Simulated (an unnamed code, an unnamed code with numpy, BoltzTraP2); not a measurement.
# ZnSe (Stilleite): gap and masses at several levels of theory, part 2 of 2

Wanted: gap, extrema and masses of ZnSe (Stilleite) under several levels of theory at one cell.

unnamed code; DFT LDA, scalar-relativistic, plane waves, PAW (the session's first sound run).

So far, gap on the ground-state mesh (eV): step 2 (run at the given cell, LDA) 1.03; step 6 (self-consistent run, PBEsol) 1.17; step 7 (curvature at the band edges, PBEsol) 1.17; step 8 (ground state, r2SCAN) 1.86; step 9 (curvature at the band edges, r2SCAN) 1.86.

## 10. Self-consistent run, LDA with spin–orbit coupling

This step: DFT LDA, spin-orbit coupling, plane waves, PAW (unnamed code).

input.yaml reads:

```yaml
crystal:
  lattice:
    - [0.0, 2.8338, 2.8338]
    - [2.8338, 0.0, 2.8338]
    - [2.8338, 2.8338, 0.0]
  atoms:
    - { symbol: Zn, position: [0.0, 0.0, 0.0] }
    - { symbol: Se, position: [0.75, 0.75, 0.75] }
kpoints:
  mp_grid: { grid: [8, 8, 8] }
hamiltonian:
  xc: lda
  pseudopotentials: { kind: paw_fr }
scf:
  occupations: { method: gaussian, width: 0.01 }
output:
  forces: true
  stress: true
  eigenvalues: true
  populations: true
  write_density: true
  write_potential: true
  elf: true
  volumetric_format: npy
magnetization:
  noncollinear: true
  spin_orbit: true
```

On the command line:

```sh
$ dft run input.yaml --threads 4 --pin off --max-ram 9216MiB --backend cpu --events-out ev --progress --plain --runs-dir out
```

Numbers of over 12 decimals in the logs are rounded to 6 here.

Log:

```text
[...]
non-collinear run that drives no moment, with spin-orbit: no starting moment large enough to seed its density (crystal.atoms[].spin), no starting occupations that ask for one, no magnetisation constraint and no magnetic field, so the semilocal B_xc is pinned to zero
Crystal: 2 atoms, lattice volume = 45.513 Å³
Basis set: ecut = 420 eV, 893 PW (Γ)
[...]
k-point 2: bands = [... 24 lower, 5.8479, 5.8479, 6.0889, 6.1021, 9.0127, 9.0127, 12.7504, 12.7504, ... 4 higher]
  k-point 28: bands = [... 24 lower, 3.5380, 3.7207, 3.7735, 3.7891, 11.7069, 11.7983, 11.8984, 11.9866, ... 4 higher]
--- Löwdin populations: 2 sites ---
  site symbol       q [e]
     0     Zn     10.7812
     1     Se     17.0159
  spilling = 0.007245 (of n_electrons = 28.000000)
[key lines of the parts left out:]
SCF converged after 7 iterations
Magnetization: |M| = 0.0000 μB,  M = (+0.0000, +0.0000, +0.0000) μB
Free energy (F): -8631.037871 eV
Fermi energy:    7.036202 eV
P = ⅓ Tr σ = -3.3886 GPa (-33.886 kbar)
```

It took 3.7 s on 4 threads of Arm Neoverse V2, shared host; peak memory 0.54 GiB; 14 s of CPU time.

Numbers from this step:

* free energy: -8631.0379 eV
* pressure: -3.389 GPa
* energy per atom: -4315.5189 eV
* gap on the ground-state mesh: 0.9022 eV
* direct gap on the ground-state mesh: 0.9022 eV

Between step 4 and this run (LDA spin-orbit) the value for the gap on the ground-state mesh moves from 1.29 eV to 0.902 eV.

## 11. Curvature at the band edges, LDA with spin–orbit coupling

input.yaml, the sections that differ from step 10:

```yaml
scf:
  occupations: { method: gaussian, width: 0.01 }
  n_extra_bands: 16
output:
  eigenvalues: true
  eigenstates:
    kpoints:
      - [0.0, 0.0, 0.0]
      - [0.0, 0.003608106, 0.003608106]
      - [0.003608106, 0.0, 0.003608106]
      - [0.003608106, 0.003608106, 0.0]
      - [0.002551316, 0.002551316, 0.005102633]
      - [-0.002551316, 0.002551316, 0.0]
      - [0.002551316, 0.005102633, 0.002551316]
      - [-0.002551316, 0.0, 0.002551316]
      [... 98 more points cut here ...]
checkpoint:
  read: start.run
  write: ck
  compress: false
  write_wavefunctions: false
  write_every: 100000
# crystal, kpoints, hamiltonian, magnetization: as in step 10
```

Log:

```text
[...]
Crystal: 2 atoms, lattice volume = 45.513 Å³
Basis set: ecut = 420 eV, 893 PW (Γ)
Bands: 44, of which v1, the nominal top of the filled ones, is band 28 counted from 1 (27 counted from 0)
Symmetry: 24 space group operations + 24 with time reversal
[...]
k-points: 29 of 512 (time reversal used)
Projection manifold: j_resolved (fully-relativistic pseudo-atomic orbitals)
[...]
k-point 0: bands = [... 24 lower, 6.5851, 6.5851, 6.5851, 6.5851, 7.4873, 7.4873, 12.0674, 12.0674, ... 12 higher]
  k-point 1: bands = [... 24 lower, 6.1800, 6.1800, 6.4235, 6.4331, 8.5376, 8.5376, 12.0741, 12.0741, ... 12 higher]
  k-point 2: bands = [... 24 lower, 5.8480, 5.8480, 6.0890, 6.1021, 9.0128, 9.0128, 12.7504, 12.7504, ... 12 higher]
  k-point 28: bands = [... 24 lower, 3.5380, 3.7207, 3.7736, 3.7892, 11.7069, 11.7983, 11.8985, 11.9867, ... 12 higher]
[key lines of the parts left out:]
SCF converged after 2 iterations
Magnetization: |M| = 0.0000 μB,  M = (+0.0000, +0.0000, +0.0000) μB
Free energy (F): -8631.037871 eV
Fermi energy:    7.036265 eV
```

Run time: 10 s. Hardware: 4 threads; peak memory 0.56 GiB.

This step gave:

| Item | Value |
| --- | --- |
| gap | 0.9022 eV |
| valence splittings | 0.3987 eV below the top, at the valence-band maximum |
| split-off energy at Γ | 0.3987 eV |
| least direct gap at the extrema | 0.9022 eV |

Principal masses from central differences at 0.008 and 0.03 1/Å; none where several bands meet, where no mass tensor could be fitted or where the gap at the point is too small for a parabola. Band extrema:

| band | point | k1 | k2 | k3 | valleys in the zone | degeneracy | E - E_VBM (eV) | direct gap there (eV) | m1 (m_e) | m2 (m_e) | m3 (m_e) | DOS mass of one valley (m_e) | conductivity mass (m_e) | non-parabolicity (1/eV) |
| --- | --- | --- | --- | --- | --- | --- | --- | --- | --- | --- | --- | --- | --- | --- |
| conduction | Γ | 0 | 0 | 0 | 1 | 2 | 0.9022 | 0.9022 | 0.0763 | 0.0763 | 0.0763 | 0.0763 | 0.0763 | 1 |
| valence | Γ | 0 | 0 | 0 | 1 | 4 | 0 | 0.9022 | - | - | - | - | - | - |

The gap goes from 1.03 eV at the first level to 0.90 eV, with spin–orbit coupling as the only change.

## 12. Self-consistent run, r2SCAN with spin–orbit coupling

The same cell under r2SCAN with spin–orbit coupling, with the cutoff that its files recommend.

This step: DFT r2SCAN, spin-orbit coupling, plane waves, PAW (unnamed code).

input.yaml, the sections that differ from step 11:

```yaml
hamiltonian:
  xc: r2scan
  pseudopotentials: { kind: paw_fr }
scf:
  occupations: { method: gaussian, width: 0.01 }
output:
  forces: true
  stress: true
  eigenvalues: true
  populations: true
# crystal, kpoints, magnetization: as in step 11
# checkpoint: removed
```

Log:

```text
[...]
Crystal: 2 atoms, lattice volume = 45.513 Å³
Basis set: ecut = 500 eV, 1139 PW (Γ), exchange–correlation on 120×120×120 points (64 copies of the dense FFT grid, shifted against one another)
Bands: 36, of which v1, the nominal top of the filled ones, is band 28 counted from 1 (27 counted from 0)
[...]
k-point 2: bands = [... 24 lower, 5.8674, 5.8674, 6.0906, 6.1045, 9.7380, 9.7380, 13.3790, 13.3790, ... 4 higher]
  k-point 28: bands = [... 24 lower, 3.5368, 3.7078, 3.7754, 3.7909, 12.2621, 12.2981, 12.4949, 12.6187, ... 4 higher]
--- Löwdin populations: 2 sites ---
  site symbol       q [e]
     0     Zn     10.7293
     1     Se     17.0849
  spilling = 0.006636 (of n_electrons = 28.000000)
[key lines of the parts left out:]
SCF converged after 8 iterations
Magnetization: |M| = 0.0000 μB,  M = (+0.0000, +0.0000, +0.0000) μB
Free energy (F): -8799.983062 eV
Fermi energy:    7.459908 eV
P = ⅓ Tr σ = -0.0736 GPa (-0.736 kbar)
```

The job ended after 7.1 s (4 threads; peak memory 0.72 GiB; 27 s of CPU time).

This step gave:

```
free energy                         : -8799.9831 eV
pressure                            : -0.07359 GPa
energy per atom                     : -4399.9915 eV
gap on the ground-state mesh        : 1.742 eV
direct gap on the ground-state mesh : 1.742 eV
```

Between step 8 and this run (r2SCAN spin-orbit) the value for the gap on the ground-state mesh moves from 1.86 eV to 1.74 eV.

## 13. Effective masses, r2SCAN with spin–orbit coupling

Against step 11, at the same geometry, the functional and the cutoff change.

input.yaml, the sections that differ from step 12:

```yaml
scf:
  occupations: { method: gaussian, width: 0.01 }
  n_extra_bands: 16
output:
  eigenvalues: true
  eigenstates:
    kpoints:
      - [0.0, 0.0, 0.0]
      - [0.0, 0.003608106, 0.003608106]
      - [0.003608106, 0.0, 0.003608106]
      - [0.003608106, 0.003608106, 0.0]
      - [0.002551316, 0.002551316, 0.005102633]
      - [-0.002551316, 0.002551316, 0.0]
      - [0.002551316, 0.005102633, 0.002551316]
      - [-0.002551316, 0.0, 0.002551316]
      [... 98 more points cut here ...]
checkpoint:
  read: start.run
  write: ck
  compress: false
  write_wavefunctions: false
  write_every: 100000
# crystal, kpoints, hamiltonian, magnetization: as in step 12
```

Log:

```text
[...]
Crystal: 2 atoms, lattice volume = 45.513 Å³
Basis set: ecut = 500 eV, 1139 PW (Γ), exchange–correlation on 120×120×120 points (64 copies of the dense FFT grid, shifted against one another)
Bands: 44, of which v1, the nominal top of the filled ones, is band 28 counted from 1 (27 counted from 0)
Symmetry: 24 space group operations + 24 with time reversal
[...]
k-point 0: bands = [... 24 lower, 6.5887, 6.5887, 6.5887, 6.5887, 8.3311, 8.3311, 12.6913, 12.6913, ... 12 higher]
  k-point 1: bands = [... 24 lower, 6.2056, 6.2056, 6.4276, 6.4376, 9.2533, 9.2533, 12.7098, 12.7098, ... 12 higher]
  k-point 2: bands = [... 24 lower, 5.8674, 5.8674, 6.0906, 6.1045, 9.7380, 9.7380, 13.3790, 13.3790, ... 12 higher]
  k-point 28: bands = [... 24 lower, 3.5368, 3.7077, 3.7754, 3.7909, 12.2621, 12.2981, 12.4949, 12.6187, ... 12 higher]
[key lines of the parts left out:]
SCF converged after 2 iterations
Magnetization: |M| = 0.0000 μB,  M = (+0.0000, +0.0000, +0.0000) μB
Free energy (F): -8799.983062 eV
Fermi energy:    7.459901 eV
```

Wall time 16 s (4 threads); peak memory 0.72 GiB.

Numbers from this step:

```yaml
gap: 1.742 eV
valence_splittings: 0.3717 eV below the top, at the valence-band maximum
split_off_energy_at_gamma: 0.3717 eV
least_direct_gap_at_the_extrema: 1.742 eV
```

Principal masses from central differences at 0.008 and 0.03 1/Å; none where several bands meet, where no mass tensor could be fitted or where the gap at the point is too small for a parabola. Band extrema:

| band | point | k1 | k2 | k3 | valleys in the zone | degeneracy | E - E_VBM (eV) | direct gap there (eV) | m1 (m_e) | m2 (m_e) | m3 (m_e) | DOS mass of one valley (m_e) | conductivity mass (m_e) | non-parabolicity (1/eV) |
| --- | --- | --- | --- | --- | --- | --- | --- | --- | --- | --- | --- | --- | --- | --- |
| conduction | Γ | 0 | 0 | 0 | 1 | 2 | 1.742 | 1.742 | 0.123 | 0.123 | 0.123 | 0.123 | 0.123 | - |
| valence | Γ | 0 | 0 | 0 | 1 | 4 | 0 | 1.742 | - | - | - | - | - | - |

The gap goes from 1.03 eV at the first level to 1.74 eV.

## 14. The levels side by side

This step: a comparison of the levels above (unnamed code with numpy post-processing).

Conductivity masses. Electrons: from the curvature at the edge. Holes: thermal values at 300 K, over all valleys and branches. CPU times add up the ground-state, band and mass runs of each level on shared hosts; where the first level's ground state is a relaxation, they do not compare like with like.

| level | gap (eV) | VBM | CBM | electron conductivity mass (mₑ) | hole conductivity mass (mₑ) | CPU (s) |
| --- | --- | --- | --- | --- | --- | --- |
| LDA, PAW | 1.032 | Γ | Γ | 0.0785 | 0.638 | 25 |
| PBE, PAW | 1.288 | Γ | Γ | 0.0961 | 0.663 | 22 |
| PBEsol, PAW | 1.167 | Γ | Γ | 0.0878 | 0.653 | 22 |
| r2SCAN, PAW | 1.863 | Γ | Γ | 0.124 | 0.711 | 34 |
| LDA, spin-orbit coupling, PAW | 0.902 | Γ | Γ | 0.0763 | 0.699 | 101 |
| r2SCAN, spin-orbit coupling, PAW | 1.742 | Γ | Γ | 0.123 | 0.712 | 168 |

## 15. What came out

```json
{"LDA, PAW": "gap 1.03 eV, Γ to Γ, electron conductivity mass 0.0785 mₑ", "PBE, PAW": "gap 1.29 eV, Γ to Γ, electron conductivity mass 0.0961 mₑ", "PBEsol, PAW": "gap 1.17 eV, Γ to Γ, electron conductivity mass 0.0878 mₑ", "r2SCAN, PAW": "gap 1.86 eV, Γ to Γ, electron conductivity mass 0.124 mₑ", "LDA, spin-orbit coupling, PAW": "gap 0.90 eV, Γ to Γ, electron conductivity mass 0.0763 mₑ", "r2SCAN, spin-orbit coupling, PAW": "gap 1.74 eV, Γ to Γ, electron conductivity mass 0.123 mₑ"}
```

What this shows: The electron mass follows the gap, from 0.076 to 0.12 mₑ, so it needs a level that gets the gap right. At the common cell the levels leave pressures from -3.4 to 2.1 GPa; each relaxed on its own would give another gap. Spin–orbit coupling changes the gap by -0.13 eV. The widest gap comes from a level without spin–orbit coupling, which acts on the edges that have heavy-atom p or d character. Every level here is semilocal, and such functionals tend to give gaps that are too small, so their spread is no measure of the error. All levels share one cell, so the differences come from the level of theory, with the cutoffs and files that go with it.

[Launcher and loader lines and one remark on files are left out of these logs.]

[Logs are printed without paths, hosts, clocks, repeated set-up lines and the standing remarks that a program may print on its own settings, such as how far it seeks lower states.]

[Hosts, paths, dates, database ids (printed as entryN), source tags and the programs' standing remarks are cut or masked in the printed files.]
